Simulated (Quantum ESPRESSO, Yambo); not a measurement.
# CsI (Pm-3m): a self-consistent loop beyond G0W0, cycle by cycle, part 2 of 2

Wanted: G0W0 and self-consistent gaps of CsI (Pm-3m).

Quantum ESPRESSO 7.5 and Yambo 5.3.0; PBE and many-body steps on it, plane waves. Known limits of the many-body steps: not at the basis limit; no spin-orbit coupling.

So far. Step 4 (G0W0): The gap on the mesh goes from 3.89 eV to 5.52 eV, a correction of +1.63 eV. Step 5 (evGW0, cycle 1): Against G0W0 in Yambo (4×4×4 mesh, 82 bands, screening to 88.4 eV, Godby-Needs plasmon pole), the gap moves by +0.160 eV.

## (6) evGW0, cycle 2

Level of this step: evGW0 on PBE, plane waves, norm-conserving pseudopotentials (Yambo).

The corrected levels of the last cycle go back in.

File gw3.in:

```
HF_and_locXC
gw0
dyson
ppa
em1d
rim_cut
RandQpts= 1000000
RandGvec= 1 RL
EXXRLvcs= 76 Ry
VXCRLvcs= 304 Ry
Chimod= "HARTREE"
% BndsRnXp
 1 | 82 |
%
NGsBlkXp= 6.5 Ry
% LongDrXp
 1 | 1 | 1 |
%
% GbndRnge
 1 | 82 |
%
DysSolver= "n"
ExtendOut
PPAPntXp= 27.21138 eV
% QPkrange
 1 | 10 | 11 | 21 |
%
GfnQPdb= "E < ./gw2_fix/ndb.QP"
```

Launch:

```console
$ OMP_NUM_THREADS=1 mpirun -n 4 yambo -F gw3.in -J gw3,gw1_W -C gw3 > gw3.log
```

What it wrote:

```text
 Yambo, version 5.3.0

 [02] CORE Variables Setup
 =========================

  [... cell, symmetries and grids as in the set-up ...]

  [02.05] Energies & Occupations
  ==============================

  [X] === General ===
  [X] Electronic Temperature                        :  0.000000  0.000000 [eV K]
  [X] Bosonic    Temperature                        :  0.000000  0.000000 [eV K]
  [X] Finite Temperature mode                       : no
  [X] El. density                                   :  0.35700E+24 [cm-3]
[...]
Sx RL components                                 :   7153

   QP @ state[ 1 ] K range                          :   1  10
   QP @ state[ 1 ] b range                          :  11  21
   GF energies kind                                 : Perdew, Burke & Ernzerhof(X)+Perdew, Burke & Ernzerhof(C)+ E < ./gw1/ndb.QP + @E Fit+ E < ./gw2_fix/
   GF WF`s kind                                     : Perdew, Burke & Ernzerhof(X)+Perdew, Burke & Ernzerhof(C)
   Xs energies kind                                 : Perdew, Burke & Ernzerhof(X)+Perdew, Burke & Ernzerhof(C)
   Xs WF`s kind                                     : Perdew, Burke & Ernzerhof(X)+Perdew, Burke & Ernzerhof(C)

 [13] Game Over & Game summary
```

Hardware: 4 MPI ranks of Arm Neoverse V2, shared host.

Numbers from this step:

* quasiparticle gap on the mesh: 5.699 eV
* gap of the density functional on the mesh: 3.887 eV
* k of the valence top: 0, -0.5, -0.5
* k of the conduction bottom: 0, 0, 0
* least direct quasiparticle gap on the computed points: 5.804 eV

Against the cycle before, the gap moves by +0.019 eV.

The program's own table gives 5.918 eV, which is too large where the input levels are shifted: this version takes Σc at the unshifted level E₀, yet steps from the shifted one. The value above is the Newton step from E₀, E₀ + Z(Σc + Σx − Vxc), rebuilt from the printed columns.

## (7) evGW0, cycle 3

gw4.in, as its differences from gw3.in of step 6:

```diff
@@ -27,2 +27,2 @@
 %
-GfnQPdb= "E < ./gw2_fix/ndb.QP"
+GfnQPdb= "E < ./gw3_fix/ndb.QP"
```

Launch:

```console
$ OMP_NUM_THREADS=1 mpirun -n 4 yambo -F gw4.in -J gw4,gw1_W -C gw4 > gw4.log
```

What it wrote:

```text
 Yambo, version 5.3.0

 [02] CORE Variables Setup
 =========================

  [... cell, symmetries and grids as in the set-up ...]

  [02.05] Energies & Occupations
  ==============================

  [X] === General ===
  [X] Electronic Temperature                        :  0.000000  0.000000 [eV K]
  [X] Bosonic    Temperature                        :  0.000000  0.000000 [eV K]
  [X] Finite Temperature mode                       : no
  [X] El. density                                   :  0.35700E+24 [cm-3]
[...]
Sx RL components                                 :   7153

   QP @ state[ 1 ] K range                          :   1  10
   QP @ state[ 1 ] b range                          :  11  21
   GF energies kind                                 : Perdew, Burke & Ernzerhof(X)+Perdew, Burke & Ernzerhof(C)+ E < ./gw1/ndb.QP + @E Fit+ E < ./gw2_fix/
   GF WF`s kind                                     : Perdew, Burke & Ernzerhof(X)+Perdew, Burke & Ernzerhof(C)
   Xs energies kind                                 : Perdew, Burke & Ernzerhof(X)+Perdew, Burke & Ernzerhof(C)
   Xs WF`s kind                                     : Perdew, Burke & Ernzerhof(X)+Perdew, Burke & Ernzerhof(C)

 [13] Game Over & Game summary
```

Numbers from this step:

```
quasiparticle gap on the mesh                         : 5.701 eV
gap of the density functional on the mesh             : 3.887 eV
k of the valence top                                  : 0, -0.5, -0.5
k of the conduction bottom                            : 0, 0, 0
least direct quasiparticle gap on the computed points : 5.806 eV
```

Against the cycle before, the gap moves by +0.002 eV.

The program's own table gives 5.922 eV, which is too large where the input levels are shifted: this version takes Σc at the unshifted level E₀, yet steps from the shifted one. The value above is the Newton step from E₀, E₀ + Z(Σc + Σx − Vxc), rebuilt from the printed columns.

## (8) evGW, cycle 1

This step: evGW on PBE, plane waves, norm-conserving pseudopotentials.

gw5.in, as its differences from gw4.in of step 7:

```diff
@@ -27,2 +27,3 @@
 %
-GfnQPdb= "E < ./gw3_fix/ndb.QP"
+GfnQPdb= "E < ./gw1/ndb.QP"
+XfnQPdb= "E < ./gw1/ndb.QP"
```

Launch:

```console
$ OMP_NUM_THREADS=1 mpirun -n 4 yambo -F gw5.in -J gw5 -C gw5 > gw5.log
```

What it wrote:

```text
 Yambo, version 5.3.0

 [02] CORE Variables Setup
 =========================

  [... cell, symmetries and grids as in the set-up ...]

  [02.05] Energies & Occupations
  ==============================

  [X] === General ===
  [X] Electronic Temperature                        :  0.000000  0.000000 [eV K]
  [X] Bosonic    Temperature                        :  0.000000  0.000000 [eV K]
  [X] Finite Temperature mode                       : no
  [X] El. density                                   :  0.35700E+24 [cm-3]
[...]
Sx RL components                                 :   7153

   QP @ state[ 1 ] K range                          :   1  10
   QP @ state[ 1 ] b range                          :  11  21
   GF energies kind                                 : Perdew, Burke & Ernzerhof(X)+Perdew, Burke & Ernzerhof(C)+ E < ./gw1/ndb.QP + @E Fit
   GF WF`s kind                                     : Perdew, Burke & Ernzerhof(X)+Perdew, Burke & Ernzerhof(C)
   Xs energies kind                                 : Perdew, Burke & Ernzerhof(X)+Perdew, Burke & Ernzerhof(C)
   Xs WF`s kind                                     : Perdew, Burke & Ernzerhof(X)+Perdew, Burke & Ernzerhof(C)

 [15] Game Over & Game summary
```

This step gave:

```yaml
quasiparticle_gap_on_the_mesh: 6.035 eV
gap_of_the_density_functional_on_the_mesh: 3.887 eV
k_of_the_valence_top: 0, -0.5, -0.5
k_of_the_conduction_bottom: 0, 0, 0
least_direct_quasiparticle_gap_on_the_computed_points: 6.139 eV
```

Against G0W0 in Yambo (4×4×4 mesh, 82 bands, screening to 88.4 eV, Godby-Needs plasmon pole), the gap moves by +0.515 eV.

The program's own table gives 6.210 eV, which is too large where the input levels are shifted: this version takes Σc at the unshifted level E₀, yet steps from the shifted one. The value above is the Newton step from E₀, E₀ + Z(Σc + Σx − Vxc), rebuilt from the printed columns.

## (9) evGW, cycle 2

gw6.in, as its differences from gw5.in of step 8:

```diff
@@ -27,3 +27,3 @@
 %
-GfnQPdb= "E < ./gw1/ndb.QP"
-XfnQPdb= "E < ./gw1/ndb.QP"
+GfnQPdb= "E < ./gw5_fix/ndb.QP"
+XfnQPdb= "E < ./gw5_fix/ndb.QP"
```

Launch:

```console
$ OMP_NUM_THREADS=1 mpirun -n 4 yambo -F gw6.in -J gw6 -C gw6 > gw6.log
```

What it wrote:

```text
 Yambo, version 5.3.0

 [02] CORE Variables Setup
 =========================

  [... cell, symmetries and grids as in the set-up ...]

  [02.05] Energies & Occupations
  ==============================

  [X] === General ===
  [X] Electronic Temperature                        :  0.000000  0.000000 [eV K]
  [X] Bosonic    Temperature                        :  0.000000  0.000000 [eV K]
  [X] Finite Temperature mode                       : no
  [X] El. density                                   :  0.35700E+24 [cm-3]
[...]
Sx RL components                                 :   7153

   QP @ state[ 1 ] K range                          :   1  10
   QP @ state[ 1 ] b range                          :  11  21
   GF energies kind                                 : Perdew, Burke & Ernzerhof(X)+Perdew, Burke & Ernzerhof(C)+ E < ./gw1/ndb.QP + @E Fit+ E < ./gw5_fix/
   GF WF`s kind                                     : Perdew, Burke & Ernzerhof(X)+Perdew, Burke & Ernzerhof(C)
   Xs energies kind                                 : Perdew, Burke & Ernzerhof(X)+Perdew, Burke & Ernzerhof(C)
   Xs WF`s kind                                     : Perdew, Burke & Ernzerhof(X)+Perdew, Burke & Ernzerhof(C)

 [15] Game Over & Game summary
```

This step gave:

```yaml
quasiparticle_gap_on_the_mesh: 6.180 eV
gap_of_the_density_functional_on_the_mesh: 3.887 eV
k_of_the_valence_top: 0, -0.5, -0.5
k_of_the_conduction_bottom: 0, 0, 0
least_direct_quasiparticle_gap_on_the_computed_points: 6.285 eV
```

Against the cycle before, the gap moves by +0.145 eV.

The program's own table gives 6.392 eV, which is too large where the input levels are shifted: this version takes Σc at the unshifted level E₀, yet steps from the shifted one. The value above is the Newton step from E₀, E₀ + Z(Σc + Σx − Vxc), rebuilt from the printed columns.

## (10) evGW, cycle 3

gw7.in, as its differences from gw6.in of step 9:

```diff
@@ -27,3 +27,3 @@
 %
-GfnQPdb= "E < ./gw5_fix/ndb.QP"
-XfnQPdb= "E < ./gw5_fix/ndb.QP"
+GfnQPdb= "E < ./gw6_fix/ndb.QP"
+XfnQPdb= "E < ./gw6_fix/ndb.QP"
```

Launch:

```console
$ OMP_NUM_THREADS=1 mpirun -n 4 yambo -F gw7.in -J gw7 -C gw7 > gw7.log
```

What it wrote:

```text
 Yambo, version 5.3.0

 [02] CORE Variables Setup
 =========================

  [... cell, symmetries and grids as in the set-up ...]

  [02.05] Energies & Occupations
  ==============================

  [X] === General ===
  [X] Electronic Temperature                        :  0.000000  0.000000 [eV K]
  [X] Bosonic    Temperature                        :  0.000000  0.000000 [eV K]
  [X] Finite Temperature mode                       : no
  [X] El. density                                   :  0.35700E+24 [cm-3]
[...]
Sx RL components                                 :   7153

   QP @ state[ 1 ] K range                          :   1  10
   QP @ state[ 1 ] b range                          :  11  21
   GF energies kind                                 : Perdew, Burke & Ernzerhof(X)+Perdew, Burke & Ernzerhof(C)+ E < ./gw1/ndb.QP + @E Fit+ E < ./gw5_fix/
   GF WF`s kind                                     : Perdew, Burke & Ernzerhof(X)+Perdew, Burke & Ernzerhof(C)
   Xs energies kind                                 : Perdew, Burke & Ernzerhof(X)+Perdew, Burke & Ernzerhof(C)
   Xs WF`s kind                                     : Perdew, Burke & Ernzerhof(X)+Perdew, Burke & Ernzerhof(C)

 [15] Game Over & Game summary
```

Numbers from this step:

| Property | Result |
| --- | --- |
| quasiparticle gap on the mesh | 6.217 eV |
| gap of the density functional on the mesh | 3.887 eV |
| k of the valence top | 0, -0.5, -0.5 |
| k of the conduction bottom | 0, 0, 0 |
| least direct quasiparticle gap on the computed points | 6.323 eV |

Against the cycle before, the gap moves by +0.037 eV.

The program's own table gives 6.439 eV, which is too large where the input levels are shifted: this version takes Σc at the unshifted level E₀, yet steps from the shifted one. The value above is the Newton step from E₀, E₀ + Z(Σc + Σx − Vxc), rebuilt from the printed columns.

## (11) evGW, cycle 4

gw8.in, as its differences from gw7.in of step 10:

```diff
@@ -27,3 +27,3 @@
 %
-GfnQPdb= "E < ./gw6_fix/ndb.QP"
-XfnQPdb= "E < ./gw6_fix/ndb.QP"
+GfnQPdb= "E < ./gw7_fix/ndb.QP"
+XfnQPdb= "E < ./gw7_fix/ndb.QP"
```

Launch:

```console
$ OMP_NUM_THREADS=1 mpirun -n 4 yambo -F gw8.in -J gw8 -C gw8 > gw8.log
```

What it wrote:

```text
 Yambo, version 5.3.0

 [02] CORE Variables Setup
 =========================

  [... cell, symmetries and grids as in the set-up ...]

  [02.05] Energies & Occupations
  ==============================

  [X] === General ===
  [X] Electronic Temperature                        :  0.000000  0.000000 [eV K]
  [X] Bosonic    Temperature                        :  0.000000  0.000000 [eV K]
  [X] Finite Temperature mode                       : no
  [X] El. density                                   :  0.35700E+24 [cm-3]
[...]
Sx RL components                                 :   7153

   QP @ state[ 1 ] K range                          :   1  10
   QP @ state[ 1 ] b range                          :  11  21
   GF energies kind                                 : Perdew, Burke & Ernzerhof(X)+Perdew, Burke & Ernzerhof(C)+ E < ./gw1/ndb.QP + @E Fit+ E < ./gw5_fix/
   GF WF`s kind                                     : Perdew, Burke & Ernzerhof(X)+Perdew, Burke & Ernzerhof(C)
   Xs energies kind                                 : Perdew, Burke & Ernzerhof(X)+Perdew, Burke & Ernzerhof(C)
   Xs WF`s kind                                     : Perdew, Burke & Ernzerhof(X)+Perdew, Burke & Ernzerhof(C)

 [15] Game Over & Game summary
```

Hardware: 4 MPI ranks.

Numbers from this step:

```yaml
quasiparticle_gap_on_the_mesh: 6.227 eV
gap_of_the_density_functional_on_the_mesh: 3.887 eV
k_of_the_valence_top: 0, -0.5, -0.5
k_of_the_conduction_bottom: 0, 0, 0
least_direct_quasiparticle_gap_on_the_computed_points: 6.332 eV
```

Against the cycle before, the gap moves by +0.010 eV.

The program's own table gives 6.451 eV, which is too large where the input levels are shifted: this version takes Σc at the unshifted level E₀, yet steps from the shifted one. The value above is the Newton step from E₀, E₀ + Z(Σc + Σx − Vxc), rebuilt from the printed columns.

## (12) Side by side

| run | mesh | bands | screening cutoff (eV) | DFT gap (eV) | gap on the mesh (eV) | direct (eV) |
| --- | --- | --- | --- | --- | --- | --- |
| G0W0 | 4×4×4 | 82 | 88.4 | 3.887 | 5.520 | 5.622 |
| evGW0, cycle 1 | 4×4×4 | 82 | 88.4 | 3.887 | 5.680 | 5.784 |
| evGW0, cycle 2 | 4×4×4 | 82 | 88.4 | 3.887 | 5.699 | 5.804 |
| evGW0, cycle 3 | 4×4×4 | 82 | 88.4 | 3.887 | 5.701 | 5.806 |
| evGW, cycle 1 | 4×4×4 | 82 | 88.4 | 3.887 | 6.035 | 6.139 |
| evGW, cycle 2 | 4×4×4 | 82 | 88.4 | 3.887 | 6.180 | 6.285 |
| evGW, cycle 3 | 4×4×4 | 82 | 88.4 | 3.887 | 6.217 | 6.323 |
| evGW, cycle 4 | 4×4×4 | 82 | 88.4 | 3.887 | 6.227 | 6.332 |

## (13) Summary of results

* G0W0: 5.520 eV
* evGW0, cycle 1: 5.680 eV
* evGW0, cycle 2: 5.699 eV
* evGW0, cycle 3: 5.701 eV
* evGW, cycle 1: 6.035 eV
* evGW, cycle 2: 6.180 eV
* evGW, cycle 3: 6.217 eV
* evGW, cycle 4: 6.227 eV
* known limits: not at the basis limit; no spin-orbit coupling

What this shows: evGW0 ends at 5.70 eV, +0.18 eV from G0W0, after 3 cycles; the last moved the gap by 0.002 eV. evGW ends at 6.23 eV, +0.71 eV from G0W0, after 4 cycles; the last moved the gap by 0.010 eV. Bands and cutoff are finite, so the gap is not at the basis limit. The miss can reach some tenths of an eV and take either sign; the mesh is an error of its own. The many-body steps are scalar-relativistic: spin-orbit coupling is not in them.

[Paths, hosts, dates, memory and timing lines, banners, echoed tables and standing remarks are left out of the program output.]

[Logs are printed without paths, hosts, clocks, repeated set-up lines and the standing remarks that a program may print on its own settings, such as how far it seeks lower states.]

[Runs of the session that timed out or met a known fault of the program may be left out.]

[Hosts, paths, dates, database ids (printed as entryN), source tags and the programs' standing remarks are cut or masked in the printed files.]
